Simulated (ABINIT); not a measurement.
**NaHO (R3m): G0W0 in ABINIT against the plane-wave cutoff**

Wanted: the cheapest plane-wave cutoff that holds the gap of NaHO (R3m).

Calculated with ABINIT 10.8.3; LDA and many-body steps on it, plane waves.

### Step 1. The starting structure

The structure is trigonal, space group R3m (No. 160). Conventional cell: a = 3.811 Å, b = 3.811 Å, c = 7.622 Å, α = 90.00°, β = 90.00°, γ = 120.00°. Nearest to Na lie 3 H at 2.26 Å and 6 O at 2.44 to 2.65 Å. H has 1 O at 0.97 Å and 3 Na at 2.26 Å nearest. Nearest to O lie 1 H at 0.97 Å and 6 Na at 2.44 to 2.65 Å. Farther neighbours and most contacts between anions are not listed.

Structure file:

```cif
data_structure
_symmetry_space_group_name_H-M 'R3m:H'
_symmetry_Int_Tables_number 160
_cell_length_a 3.8113
_cell_length_b 3.8113
_cell_length_c 7.6215
_cell_angle_alpha 90.000
_cell_angle_beta 90.000
_cell_angle_gamma 120.000
_cell_volume 95.88
loop_
_atom_site_label
_atom_site_type_symbol
_atom_site_symmetry_multiplicity
_atom_site_Wyckoff_symbol
_atom_site_fract_x
_atom_site_fract_y
_atom_site_fract_z
_atom_site_occupancy
Na1 Na 3 a 0.33333 0.66667 0.68070 1
H1 H 3 a 0.33333 0.66667 0.27997 1
O1 O 3 a 0.33333 0.66667 0.15254 1
```

The cell and positions are those that the Materials Project relaxed with its own functionals (PBE, PBE+U or r2SCAN), kept fixed.

### Step 2. Empty states on the mesh, 4×4×4 mesh, 63 bands

This step: ABINIT 10.8.3; DFT, LDA, plane waves, norm-conserving pseudopotentials.

The sums over transitions need many empty states on a uniform mesh; this step solves for them.

Contents of run.abi:

```
acell 3*1.0 Angstrom
rprim 
  1.905653384186 1.100229494321 2.540512334809
  -1.905653384186 1.100229494321 2.540512334809
  -0.000000000000 -2.200458988704 2.540512334782
ntypat 3
znucl 11 1 8
natom 3
typat 1 2 3
xred 
  0.014030000000 0.014030000000 0.014030000000
  0.613306000000 0.613306000000 0.613306000000
  0.485869000000 0.485869000000 0.485869000000
pp_dirpath "pseudos"
pseudos "Na.upf, H.upf, O.upf"
ecut 38
ngkpt 4 4 4
nshiftk 1
shiftk 0 0 0
kptopt 1
chksymbreak 0
iscf -2
irdden 1
istwfk *1
nband 63
nbdbuf 4
tolwfr 1e-09
nstep 60
prtvol 0
indata_prefix "in"
outdata_prefix "out"
tmpdata_prefix "tmp"
```

Run with:

```
OMP_NUM_THREADS=1 mpirun -n 4 abinit run.abi > log
```

Numbers of over 12 decimals in the logs are rounded to 6 here.

What it wrote:

```text
.Version 10.8.3 of ABINIT. v10.8.2 released Aug 2026.

 Symmetries : space group R3 m (#160); Bravais hR (rhombohedral)
[... echo of the input left out ...]
== DATASET  1 ==================================================================
-   mpi_nproc: 4, omp_nthreads: 1 (-1 if OMP is not activated)

--- !DatasetInfo
iteration_state: {dtset: 1, }
dimensions: {natom: 3, nkpt: 13, mband: 63, nsppol: 1, nspinor: 1, nspden: 1, mpw: 2428, }
cutoff_energies: {ecut:  38.0, pawecutdg:  -1.0, }
[...]
2.02891    2.06750    2.12065    2.12491    2.12491    2.15888    2.15888    2.17199
   2.17199    2.20666    2.22491    2.28781    2.31586    2.37171    2.37171    2.54843
   2.61626    2.61626    2.67791    2.67791    2.71611    2.71611    2.78936
 prteigrs : prtvol=0 or 1, do not print more k-points.

== END DATASET(S) ==============================================================
================================================================================

 -outvars: echo values of variables after computation  --------
            nband          63
             nkpt          13
          spgroup         160
 [... the other variables as echoed above ...]

 Calculation completed.
```

It took 23 s on 4 MPI ranks of Arm Neoverse N1, shared host; peak memory 0.27 GiB; 92 s of CPU time.

Numbers from this step:

```
gap                                                           : 3.075 eV
k of the valence top                                          : 0, 0, 0
k of the conduction bottom                                    : 0, 0, 0
least direct gap                                              : 3.075 eV
k points computed                                             : 13
lowest point of the top converged band, above the valence top : 72.7023 eV
```

On this mesh the gap is 3.075 eV.

The density comes from a self-consistent run that is not shown.

### Step 3. Empty states on the mesh, 4×4×4 mesh, 25 bands

run.abi: that of step 2 with these lines changed.

```diff
@@ -15,3 +15,3 @@
 pseudos "Na.upf, H.upf, O.upf"
-ecut 38
+ecut 23
 ngkpt 4 4 4
@@ -24,3 +24,3 @@
 istwfk *1
-nband 63
+nband 25
 nbdbuf 4
```

What it wrote:

```text
.Version 10.8.3 of ABINIT. v10.8.2 released Aug 2026.

 Symmetries : space group R3 m (#160); Bravais hR (rhombohedral)
[... echo of the input left out ...]
== DATASET  1 ==================================================================
-   mpi_nproc: 4, omp_nthreads: 1 (-1 if OMP is not activated)

--- !DatasetInfo
iteration_state: {dtset: 1, }
dimensions: {natom: 3, nkpt: 13, mband: 25, nsppol: 1, nspinor: 1, nspden: 1, mpw: 1162, }
cutoff_energies: {ecut:  23.0, pawecutdg:  -1.0, }
[...]
0.08457    0.44749    0.44749    0.46095    0.59738    0.64032    0.64032    0.71645
   0.71645    0.83991    0.94713    0.94713    0.95047    1.06783    1.26879    1.26879
   1.28660
 prteigrs : prtvol=0 or 1, do not print more k-points.

== END DATASET(S) ==============================================================
================================================================================

 -outvars: echo values of variables after computation  --------
            nband          25
             nkpt          13
          spgroup         160
 [... the other variables as echoed above ...]

 Calculation completed.
```

The job ended after 5.1 s (4 MPI ranks; peak memory 0.23 GiB; 20 s of CPU time).

This step gave:

| Quantity | Value |
| --- | --- |
| gap | 2.941 eV |
| k of the valence top | 0, 0, 0 |
| k of the conduction bottom | 0, 0, 0 |
| least direct gap | 2.941 eV |
| k points computed | 13 |
| lowest point of the top converged band, above the valence top | 26.50 eV |

On this mesh the gap is 2.941 eV.

### Step 4. Empty states on the mesh, 4×4×4 mesh, 25 bands

run.abi: that of step 3 with these lines changed.

```diff
@@ -15,3 +15,3 @@
 pseudos "Na.upf, H.upf, O.upf"
-ecut 23
+ecut 30
 ngkpt 4 4 4
```

What it wrote:

```text
.Version 10.8.3 of ABINIT. v10.8.2 released Aug 2026.

 Symmetries : space group R3 m (#160); Bravais hR (rhombohedral)
[... echo of the input left out ...]
== DATASET  1 ==================================================================
-   mpi_nproc: 4, omp_nthreads: 1 (-1 if OMP is not activated)

--- !DatasetInfo
iteration_state: {dtset: 1, }
dimensions: {natom: 3, nkpt: 13, mband: 25, nsppol: 1, nspinor: 1, nspden: 1, mpw: 1707, }
cutoff_energies: {ecut:  30.0, pawecutdg:  -1.0, }
[...]
0.08687    0.44668    0.44668    0.45919    0.59575    0.63689    0.63689    0.70920
   0.70920    0.82990    0.94266    0.94266    0.94838    1.06605    1.26886    1.26886
   1.28987
 prteigrs : prtvol=0 or 1, do not print more k-points.

== END DATASET(S) ==============================================================
================================================================================

 -outvars: echo values of variables after computation  --------
            nband          25
             nkpt          13
          spgroup         160
 [... the other variables as echoed above ...]

 Calculation completed.
```

The job ended after 4.8 s (4 MPI ranks; peak memory 0.24 GiB; 19 s of CPU time).

Numbers from this step:

| Item | Value |
| --- | --- |
| gap | 3.063 eV |
| k of the valence top | 0, 0, 0 |
| k of the conduction bottom | 0, 0, 0 |
| least direct gap | 3.063 eV |
| k points computed | 13 |
| lowest point of the top converged band, above the valence top | 26.51 eV |

On this mesh the gap is 3.063 eV.

### Step 5. Empty states on the mesh, 4×4×4 mesh, 25 bands

run.abi: that of step 4 with these lines changed.

```diff
@@ -15,3 +15,3 @@
 pseudos "Na.upf, H.upf, O.upf"
-ecut 30
+ecut 48
 ngkpt 4 4 4
```

What it wrote:

```text
.Version 10.8.3 of ABINIT. v10.8.2 released Aug 2026.

 Symmetries : space group R3 m (#160); Bravais hR (rhombohedral)
[... echo of the input left out ...]
== DATASET  1 ==================================================================
-   mpi_nproc: 4, omp_nthreads: 1 (-1 if OMP is not activated)

--- !DatasetInfo
iteration_state: {dtset: 1, }
dimensions: {natom: 3, nkpt: 13, mband: 25, nsppol: 1, nspinor: 1, nspden: 1, mpw: 3470, }
cutoff_energies: {ecut:  48.0, pawecutdg:  -1.0, }
[...]
0.08720    0.44654    0.44654    0.45891    0.59540    0.63622    0.63622    0.70782
   0.70782    0.82718    0.94197    0.94197    0.94784    1.06556    1.26879    1.26879
   1.29020
 prteigrs : prtvol=0 or 1, do not print more k-points.

== END DATASET(S) ==============================================================
================================================================================

 -outvars: echo values of variables after computation  --------
            nband          25
             nkpt          13
          spgroup         160
 [... the other variables as echoed above ...]

 Calculation completed.
```

It took 8.9 s on 4 MPI ranks; peak memory 0.26 GiB; 35 s of CPU time.

This step gave:

| Item | Value |
| --- | --- |
| gap | 3.075 eV |
| k of the valence top | 0, 0, 0 |
| k of the conduction bottom | 0, 0, 0 |
| least direct gap | 3.075 eV |
| k points computed | 13 |
| lowest point of the top converged band, above the valence top | 26.49 eV |

On this mesh the gap is 3.075 eV.

### Step 6. Screening, 4×4×4 mesh, 21 bands, screening to 106.1 eV

The RPA dielectric matrix is built and inverted for each q.

This step: RPA screening on LDA, plane waves, norm-conserving pseudopotentials.

run.abi: that of step 5 with these lines changed.

```diff
@@ -15,3 +15,3 @@
 pseudos "Na.upf, H.upf, O.upf"
-ecut 48
+ecut 23
 ngkpt 4 4 4
@@ -21,10 +21,11 @@
 chksymbreak 0
-iscf -2
-irdden 1
 istwfk *1
-nband 25
-nbdbuf 4
-tolwfr 1e-09
-nstep 60
-prtvol 0
+occopt 1
+irdwfk 1
+optdriver 3
+nband 21
+ecuteps 3.9
+inclvkb 2
+awtr 1
+symchi 1
 indata_prefix "in"
```

What it wrote:

```text
.Version 10.8.3 of ABINIT. v10.8.2 released Aug 2026.

 Symmetries : space group R3 m (#160); Bravais hR (rhombohedral)
[... echo of the input left out ...]
== DATASET  1 ==================================================================
-   mpi_nproc: 4, omp_nthreads: 1 (-1 if OMP is not activated)

--- !DatasetInfo
iteration_state: {dtset: 1, }
dimensions: {natom: 3, nkpt: 13, mband: 21, nsppol: 1, nspinor: 1, nspden: 1, mpw: 1162, }
cutoff_energies: {ecut:  23.0, pawecutdg:  -1.0, }
electrons: {nelect:   1.60000000E+01, charge:   0.00000000E+00, occopt:   1.00000000E+00, tsmear:   1.00000000E-02, }

 SCREENING: Calculation of the susceptibility and dielectric matrices

 Based on a program developped by R.W. Godby, V. Olevano, G. Onida, and L. Reining.
 Incorporated in ABINIT by V. Olevano, G.-M. Rignanese, and M. Torrent.
.Using double precision arithmetic ; gwpc =  8

[... cell and pseudopotentials left out ...]
--------------------------------------------------------------------------------

 ==== K-mesh for the wavefunctions ====
 Number of points in the irreducible wedge :    13
[... list of points left out ...]
 Together with  6 symmetry operations and time-reversal symmetry
 yields    64 points in the full Brillouin Zone.

 ==== Q-mesh for the screening function ====
 Number of points in the irreducible wedge :    13
[... list of points left out ...]
 Together with  6 symmetry operations and time-reversal symmetry
 yields    64 points in the full Brillouin Zone.

 setmesh: FFT mesh size selected  =    20x   20x   20
          total number of points  =         8000

 vcoul_init : cutoff-mode = AUXILIARY_FUNCTION
 q-points for optical limit:   1
     1)      0.000010    0.000020    0.000030

- screening: taking advantage of time-reversal symmetry
- Maximum band index for partially occupied states nbvw = 8
- Remaining bands to be divided among processors   nbcw = 13
- Number of bands treated by each node ~3

 Number of electrons calculated from density =   16.0000; Expected =   16.0000
 average of density, n =  0.074186
 r_s =    1.4764
 omega_plasma =   26.2735 [eV]

 calculating chi0 at frequencies [eV] :
  1    0.000000E+00    0.000000E+00
  2    0.000000E+00    2.627347E+01

--------------------------------------------------------------------------------
  q-point number  1        q = ( 0.000000, 0.000000, 0.000000) [r.l.u.]
--------------------------------------------------------------------------------
[... chi0 elements left out ...]
 For q-point:  0.000010 0.000020 0.000030
  dielectric constant =   2.3670
  dielectric constant without local fields =   2.5686

  Average fulfillment of the sum rule on Im[epsilon] for q-point    1 :     16.97  [%]
[... wings left out ...]
  q-point number  2        q = ( 0.250000, 0.000000, 0.000000) [r.l.u.]
--------------------------------------------------------------------------------
[... chi0 elements left out ...]
  Average fulfillment of the sum rule on Im[epsilon] for q-point    2 :     34.08  [%]

 [... 11 further q-points ...]
```

It took 5.3 s on 4 MPI ranks; peak memory 0.32 GiB.

Numbers from this step:

* ε∞ with local fields, on this mesh, along the program's q direction: 2.367
* the same without local fields: 2.569
* plasma frequency: 26.27 eV
* plane waves in the screening matrix: 77

Local fields lower ε∞ by 8 %. On a Γ-centred mesh this coarse the value itself is usually too large, while a short band sum pulls it down.

### Step 7. 23 Ha

This step: G0W0 on LDA, plane waves, norm-conserving pseudopotentials.

run.abi: that of step 6 with these lines changed.

```diff
@@ -24,8 +24,15 @@
 irdwfk 1
-optdriver 3
+optdriver 4
 nband 21
+gwcalctyp 0
+ecutsigx 23
+symsigma 1
+nkptgw 1
+kptgw 
+  0.0000000000 0.0000000000 0.0000000000
+bdgw 
+  7 11
 ecuteps 3.9
-inclvkb 2
-awtr 1
-symchi 1
+irdscr 1
+ppmodel 1
 indata_prefix "in"
```

What it wrote:

```text
.Version 10.8.3 of ABINIT. v10.8.2 released Aug 2026.

 Symmetries : space group R3 m (#160); Bravais hR (rhombohedral)
[... echo of the input left out ...]
== DATASET  1 ==================================================================
-   mpi_nproc: 4, omp_nthreads: 1 (-1 if OMP is not activated)

--- !DatasetInfo
iteration_state: {dtset: 1, }
dimensions: {natom: 3, nkpt: 13, mband: 21, nsppol: 1, nspinor: 1, nspden: 1, mpw: 1162, }
cutoff_energies: {ecut:  23.0, pawecutdg:  -1.0, }
electrons: {nelect:   1.60000000E+01, charge:   0.00000000E+00, occopt:   1.00000000E+00, tsmear:   1.00000000E-02, }

 SIGMA: Calculation of the GW corrections

 Based on a program developped by R.W. Godby, V. Olevano, G. Onida, and L. Reining.
 Incorporated in ABINIT by V. Olevano, G.-M. Rignanese, and M. Torrent.
.Using double precision arithmetic ; gwpc =  8

[... cell and pseudopotentials left out ...]
--------------------------------------------------------------------------------

 ==== K-mesh for the wavefunctions ====
 Number of points in the irreducible wedge :    13
[... list of points left out ...]
 Together with  6 symmetry operations and time-reversal symmetry
 yields    64 points in the full Brillouin Zone.

 ==== Q-mesh for screening function ====
 Number of points in the irreducible wedge :    13
[... list of points left out ...]
 Together with  6 symmetry operations and time-reversal symmetry
 yields    64 points in the full Brillouin Zone.

 vcoul_init : cutoff-mode = AUXILIARY_FUNCTION
 q-points for optical limit:   1
     1)      0.000010    0.000020    0.000030
 setmesh: FFT mesh size selected  =    27x   27x   27
          total number of points  =        19683

 Number of electrons calculated from density =   16.0000; Expected =   16.0000
 average of density, n =  0.074186
 r_s =    1.4764
 omega_plasma =   26.2735 [eV]

 === KS Band Gaps ===
  >>>> For spin  1
   Minimum direct gap =   2.9410 [eV], located at k-point      :   0.0000  0.0000  0.0000
   Fundamental gap    =   2.9410 [eV], Top of valence bands at :   0.0000  0.0000  0.0000
                                       Bottom of conduction at :   0.0000  0.0000  0.0000
 SIGMA fundamental parameters:
 PLASMON POLE MODEL  1
 number of plane-waves for SigmaX                 1127
 number of plane-waves for SigmaC and W             77
 number of plane-waves for wavefunctions          1127
 number of bands                                    21
 number of independent spin polarizations            1
 number of spinorial components                      1
 number of k-points in IBZ                          13
 number of q-points in IBZ                          13
 number of symmetry operations                       6
 number of k-points in BZ                           64
 number of q-points in BZ                           64
 number of frequencies for dSigma/dE                 9
 frequency step for dSigma/dE [eV]                0.25
 number of omega for Sigma on real axis              0
 max omega for Sigma on real axis  [eV]           0.00
 zcut for avoiding poles [eV]                     0.10

 EPSILON^-1 parameters (SCR file):
 dimension of the eps^-1 matrix on file             77
 dimension of the eps^-1 matrix used                77
 number of plane-waves for wavefunctions          1127
 number of bands                                    21
 number of q-points in IBZ                          13
 number of frequencies                               2
 number of real frequencies                          1
 number of imag frequencies                          1

 matrix elements of self-energy operator (all in [eV])

 Perturbative Calculation

--- !SelfEnergy_ee
iteration_state: {dtset: 1, }
kpoint     : [   0.000,    0.000,    0.000, ]
spin       : 1
KS_gap     :    2.941
QP_gap     :    5.888
Delta_QP_KS:    2.947
data: !SigmaeeData |
     Band     E0 <VxcDFT>   SigX SigC(E0)      Z dSigC/dE  Sig(E)    E-E0       E
        7  -0.640 -18.832 -24.708   4.474   0.786  -0.272 -19.934  -1.102  -1.741
        8  -0.640 -18.832 -24.708   4.474   0.786  -0.272 -19.934  -1.102  -1.741
        9   2.301 -10.216  -5.658  -2.423   0.865  -0.156  -8.370   1.846   4.147
       10  12.177  -7.760  -2.338  -2.886   0.867  -0.153  -5.561   2.199  14.376
       11  12.177  -7.760  -2.338  -2.886   0.867  -0.153  -5.561   2.199  14.376

== END DATASET(S) ==============================================================
================================================================================

 -outvars: echo values of variables after computation  --------
           etotal      0.0000000000E+00
            nband          21
             nkpt          13
          spgroup         160
 [... the other variables as echoed above ...]

 Calculation completed.
```

Elapsed: 3.1 s, on 4 MPI ranks; peak memory 0.25 GiB.

This step gave:

| Property | Result |
| --- | --- |
| G0W0 gap on the points computed | 5.888 eV |
| starting gap on the mesh | 2.941 eV |
| k of the valence top | 0, 0, 0 |
| k of the conduction bottom | 0, 0, 0 |
| Z at the valence top | 0.786 |
| Z at the conduction bottom | 0.865 |
| least direct G0W0 gap on the computed points | 5.888 eV |

(Part 1 of 2 ends here.)

[Paths, hosts, dates, memory and timing lines, banners, echoed tables and standing remarks are left out of the program output.]

[Logs are printed without paths, hosts, clocks, repeated set-up lines and the standing remarks that a program may print on its own settings, such as how far it seeks lower states.]

[Runs of the session that timed out or met a known fault of the program may be left out.]

[Hosts, paths, dates, database ids (printed as entryN), source tags and the programs' standing remarks are cut or masked in the printed files.]

[G0W0 gaps are taken among the corrected bands and points alone; a level outside them can change the order at an edge.]

[Where the unnamed code stands beside ABINIT at settings called matched, ABINIT's density can come from a denser mesh and the files from another edition; pairs whose starting gaps differed by over 0.03 eV were left out, so agreement reads better than it is.]
